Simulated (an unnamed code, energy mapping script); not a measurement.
## TiClO: J from the energies of magnetic orders

Aim: the exchange couplings of TiClO from the energies of a few collinear orders, and the ordering temperature that they give.

Main program and level: unnamed code; PBE with U = -1.5 eV on Ti d, ortho-atomic projectors; plane waves, U on orthogonalised atomic orbitals unless named otherwise, collinear spin, no spin–orbit coupling.

Most raw output is cut from this account.

The database entry behind the starting cell differs from later determinations by our own check (old inner coordinates), so it need not match the best structure at ambient conditions.

### 1. Starting point

Symmetry: Pmmn, No. 59, orthorhombic system. Conventional cell: a = 3.380 Å, b = 3.790 Å, c = 8.030 Å, α = 90.00°, β = 90.00°, γ = 90.00°. Nearest to Ti lie 4 O at 1.95 to 2.26 Å and 2 Cl at 2.32 Å. Nearest to Cl lie 2 Ti at 2.32 Å. Nearest to O lie 4 Ti at 1.95 to 2.26 Å. Farther neighbours and most contacts between anions are not listed.

A negative U is typed here on purpose; it favours fractional filling, the reverse of what U is for.

### 2. Order 1: parallel, cell A of 6 atoms

Each cell gets its own parallel run on the same mesh, so that most of the mesh error cancels in the differences.

File input.yaml:

```yaml
crystal:
  lattice:
    - [3.38, 0.0, 0.0]
    - [0.0, 3.79, 0.0]
    - [0.0, 0.0, 8.03]
  atoms:
    - { symbol: Ti, position: [0.0, 0.5, 0.122], spin: 1.0 }
    - { symbol: Ti, position: [0.5, 0.0, 0.878], spin: 1.0 }
    - { symbol: Cl, position: [0.5, 0.5, 0.32] }
    - { symbol: Cl, position: [0.0, 0.0, 0.68] }
    - { symbol: O, position: [0.5, 0.5, 0.935] }
    - { symbol: O, position: [0.0, 0.0, 0.065] }
magnetization:
  spin_polarized: true
kpoints:
  mp_grid: { grid: [8, 7, 4] }
hamiltonian:
  xc: pbe
  hubbard:
    sites: [{ species: Ti, l: d, u_eff: -1.5 }]
    projectors: ortho-atomic
scf:
  occupations: { method: fermi_dirac, width: 0.05 }
  max_iter: 60
output:
  eigenvalues: true
```

Run with:

```bash
$ dft run input.yaml --threads 4 --pin off --max-ram 14336MiB --backend cpu --events-out ev --progress --plain --runs-dir out
```

The job ended after 12 s (4 threads of Arm Neoverse V2, shared host; peak memory 0.66 GiB).

The run ends non-magnetic, not as typed: a moment turned or collapsed in the SCF or in the program's search for a lower state.

### 3. Run 2 (parallel; cell B, 12 atoms)

The parallel order again, as the reference for this cell.

input.yaml, the sections that differ from step 2:

```yaml
crystal:
  lattice:
    - [0.0, 3.79, 0.0]
    - [6.76, 0.0, 0.0]
    - [-3.38, 0.0, -8.03]
  atoms:
    - { symbol: Ti, position: [0.5, 0.939, 0.878], spin: 1.0 }
    - { symbol: Ti, position: [0.5, 0.439, 0.878], spin: 1.0 }
    - { symbol: Ti, position: [0.0, 0.811, 0.122], spin: 1.0 }
    - { symbol: Ti, position: [0.0, 0.311, 0.122], spin: 1.0 }
    - { symbol: Cl, position: [0.5, 0.09, 0.68] }
    - { symbol: Cl, position: [0.5, 0.59, 0.68] }
    - { symbol: Cl, position: [0.0, 0.66, 0.32] }
    - { symbol: Cl, position: [0.0, 0.16, 0.32] }
    - { symbol: O, position: [0.5, 0.7825, 0.065] }
    - { symbol: O, position: [0.5, 0.2825, 0.065] }
    - { symbol: O, position: [0.0, 0.9675, 0.935] }
    - { symbol: O, position: [0.0, 0.4675, 0.935] }
kpoints:
  mp_grid: { grid: [7, 4, 4] }
# magnetization, hamiltonian, scf, output: as in step 2
```

It took 26 s on 4 threads; peak memory 1.1 GiB.

The run ends non-magnetic, not as typed: a moment turned or collapsed in the SCF or in the program's search for a lower state.

### 4. Parallel start in cell C (12 atoms)

This run holds the same structure in another cell (a 3.790 → 3.380 Å, b 6.760 → 7.580 Å, c 8.712 → 8.879 Å, α 112.8 → 115.3°).

input.yaml, the sections that differ from step 3:

```yaml
crystal:
  lattice:
    - [-3.38, 0.0, 0.0]
    - [0.0, -7.58, 0.0]
    - [0.0, 3.79, 8.03]
  atoms:
    - { symbol: Ti, position: [0.0, 0.311, 0.122], spin: 1.0 }
    - { symbol: Ti, position: [0.0, 0.811, 0.122], spin: 1.0 }
    - { symbol: Ti, position: [0.5, 0.939, 0.878], spin: 1.0 }
    - { symbol: Ti, position: [0.5, 0.439, 0.878], spin: 1.0 }
    - { symbol: Cl, position: [0.5, 0.41, 0.32] }
    - { symbol: Cl, position: [0.5, 0.91, 0.32] }
    - { symbol: Cl, position: [0.0, 0.84, 0.68] }
    - { symbol: Cl, position: [0.0, 0.34, 0.68] }
    - { symbol: O, position: [0.5, 0.7175, 0.935] }
    - { symbol: O, position: [0.5, 0.2175, 0.935] }
    - { symbol: O, position: [0.0, 0.5325, 0.065] }
    - { symbol: O, position: [0.0, 0.0325, 0.065] }
kpoints:
  mp_grid: { grid: [8, 4, 4] }
# magnetization, hamiltonian, scf, output: as in step 3
```

The job ended after 36 s (4 threads; peak memory 1.3 GiB).

The run ends non-magnetic, not as typed: a moment turned or collapsed in the SCF or in the program's search for a lower state.

### 5. Mapping onto a Heisenberg model

Each energy difference is a sum of couplings weighted by the pairs that the order reverses. A few near shells are fitted to the differences by least squares. Energies are those extrapolated to zero occupation width, not the free energies F.

The orders side by side; each is measured from the parallel order in the same cell and on the same mesh:

```
                                         order  atoms  energy (meV a magnetic atom)  moments (μB)  moments kept as typed
parallel in cell A (typed; ended non-magnetic)      6                             -          0.00                     no
parallel in cell B (typed; ended non-magnetic)     12                             -          0.00                     no
parallel in cell C (typed; ended non-magnetic)     12                             -          0.00                     no
```

No pair of orders in one cell converged with its signs kept, so no coupling can be fitted.

### 6. Summary of results

| Item | Value |
| --- | --- |
| couplings | not obtained |

**Reading.** Only parallel starts were run, since none kept its moments as typed; they end non-magnetic. The fault in the inputs: a negative U.

[Logs and program files are shortened in this print: banners, set-up blocks, solver, clock and traceback lines can be left out without a mark of their own.]

[Logs are printed without paths, hosts, clocks, repeated set-up lines and the standing remarks that a program may print on its own settings, such as how far it seeks lower states.]

[Hosts, paths, dates, database ids (printed as entryN), source tags and the programs' standing remarks are cut or masked in the printed files.]

[Where a cell is said to come from a database of computed structures, the database is the Materials Project.]
